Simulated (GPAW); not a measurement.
# AlN: plasmons and their dispersion

Aim: the loss function of AlN against energy and momentum transfer, as electron energy-loss or inelastic X-ray scattering sees it.

Main program and level: GPAW 26.7.0; DFT, PBE, plane-wave PAW (GPAW data sets), scalar-relativistic, RPA, finite momentum transfer.

## (1) The starting structure

Symmetry: F-43m, No. 216, cubic system. Conventional cell: a = 4.368 Å, b = 4.368 Å, c = 4.368 Å, α = 90.00°, β = 90.00°, γ = 90.00°. Nearest to Al lie 4 N at 1.89 Å. Nearest to N lie 4 Al at 1.89 Å. Farther neighbours and most contacts between anions are not listed.

Structure file:

```
Al N
1.0
     0.00000    2.18399    2.18399
     2.18399    0.00000    2.18399
     2.18399    2.18399    0.00000
Al N
1 1
Direct
  0.00000 0.00000 0.00000
  0.25000 0.25000 0.25000
```

## (2) Loss at finite momentum

At finite momentum transfer the loss function −Im 1/ε shows plasmons and single-particle transitions.

Input file eels.py:

```python
import numpy as np
from gpaw.response.df import DielectricFunction

df = DielectricFunction('full.gpw', frequencies={'type': 'nonlinear', 'domega0': 0.03, 'omega2': 8},
                        ecut=50,
                        eta=0.15,
                        nbands=17,
                        txt='df.txt')
for i, q_c in enumerate([[0.0714285714, 0.0000000000, 0.0000000000], [0.1428571429, 0.0000000000, 0.0000000000], [0.2142857143, 0.0000000000, 0.0000000000], [0.2857142857, 0.0000000000, 0.0000000000], [0.4285714286, 0.0000000000, 0.0000000000]]):
    df.get_eels_spectrum(xc='RPA', q_c=np.array(q_c), filename=f'eels_{i}.csv')
```

Run with:

```sh
$ OMP_NUM_THREADS=1 python eels.py
```

Numbers of over 12 decimals in the logs are rounded to 6 here.

What it wrote:

```text
Using integrator: PointIntegrator
NonLinearFrequencyDescriptor(from 0.000 to 50.622 eV, 467 points)
Nonperiodic BCs:  [False False False]
Using integrator: PointIntegrator
NonLinearFrequencyDescriptor(from 0.000 to 50.622 eV, 467 points)
Nonperiodic BCs:  [False False False]

Calculating chi0 body with:
    Ground state adapter containing:
    Number of spins: 1
    Number of kpoints: 2744
    Number of irreducible kpoints: 104
    Number of completely occupied states: 4
    Number of partially occupied states: 4

    Linear response parametrization:
    q_c: [0.0714285714, 0.0, 0.0]
    Number of frequency points: 467
    Planewave cutoff: 50.0
    Number of bands: 17
    Number of planewaves: 15
    Broadening (eta): 0.15

Integrating chi0 body.

Symmetries of q_c:
    Direct symmetries (Uq -> q): 6
    Indirect symmetries (TUq -> q): 0
In total 6 allowed symmetries.

560 groups of equivalent kpoints. 79.591837% reduction.

Integral kind: spectral function
```

Wall time 15 s (1 thread of Intel Xeon Platinum 8559C (Emerald Rapids), shared host); peak memory 0.2 GiB.

This step gave:

```
centre of weight of the strongest loss peak in the window : 21.71 eV
```

The loss function −Im 1/ε(q,E) has structure finer than the step of the table below, so its rows give means over 1 eV, whole bins alone (the curve runs from 0 to 29.9 eV). Peaks (eV: height): q = 0.18 Å⁻¹ 21.6: 2.99; q = 0.36 Å⁻¹ 22.6: 2.58; q = 0.53 Å⁻¹ 22.4: 2.30; q = 0.71 Å⁻¹ 22.9: 1.86; q = 1.07 Å⁻¹ 21.8: 1.34, 26.1: 1.04, 29.5: 1.06.

The momentum lies along (-0.58, 0.58, 0.58); shown as far as the bands summed reach, 30 eV. Loss function −Im 1/ε(q,E) against energy loss; means over each step:

```csv
energy loss (eV),q = 0.18 Å⁻¹,q = 0.36 Å⁻¹,q = 0.53 Å⁻¹,q = 0.71 Å⁻¹,q = 1.07 Å⁻¹
1,8.0e-4,7.4e-4,6.6e-4,5.8e-4,4.4e-4
2,0.00171,0.00156,0.00139,0.00121,9.2e-4
3,0.00297,0.00263,0.00229,0.00197,0.00148
4,0.00703,0.00464,0.00370,0.00310,0.00261
5,0.0280,0.0168,0.00920,0.00754,0.00578
6,0.0594,0.0528,0.0366,0.0202,0.0110
7,0.0919,0.0856,0.0747,0.0527,0.0202
8,0.152,0.138,0.116,0.0864,0.0405
9,0.235,0.209,0.175,0.139,0.0708
10,0.205,0.194,0.180,0.167,0.122
11,0.217,0.221,0.219,0.199,0.177
12,0.232,0.224,0.226,0.226,0.228
13,0.224,0.218,0.206,0.196,0.170
14,0.285,0.280,0.263,0.235,0.183
15,0.307,0.330,0.333,0.314,0.282
16,0.386,0.389,0.426,0.465,0.444
17,0.553,0.553,0.555,0.568,0.576
18,0.739,0.744,0.714,0.678,0.665
19,1.18,1.17,1.14,1.01,0.710
20,1.92,1.74,1.54,1.35,0.856
21,2.55,2.32,1.94,1.62,1.10
22,2.75,2.49,2.16,1.81,1.28
23,2.33,2.21,2.06,1.77,1.16
24,1.29,1.35,1.35,1.29,0.898
25,1.22,1.27,1.24,1.14,0.918
26,1.19,1.22,1.24,1.19,0.981
27,0.801,0.847,0.929,1.00,0.879
28,0.696,0.707,0.744,0.844,0.865
29,0.624,0.656,0.717,0.800,0.936
```

## (3) What came out

```
centre of weight of the strongest loss peak in the window (loss at finite momentum, q = 0.18 per Å) : 21.7 eV
```

**Reading.** At q = 0.18 Å⁻¹ the loss function has distinct maxima near 21.6 eV, 22.6 eV and 25.2 eV. Loss at finite momentum: the centre of weight of the main loss peak, taken over the points above half height, moves from 21.7 eV at q = 0.18 Å⁻¹ to 22.5 eV at 0.71 Å⁻¹. Heights and fine structure depend on the k-mesh and the broadening typed. The window ends at 30 eV, and stronger loss can lie above it. Excitons are missing, and the PBE gap sets the onset of loss too low as a rule.

[Machine, clock and banner lines and Python warnings are left out of the logs.]

[Logs are printed without paths, hosts, clocks, repeated set-up lines and the standing remarks that a program may print on its own settings, such as how far it seeks lower states.]

[Hosts, paths, dates, database ids (printed as entryN), source tags and the programs' standing remarks are cut or masked in the printed files.]
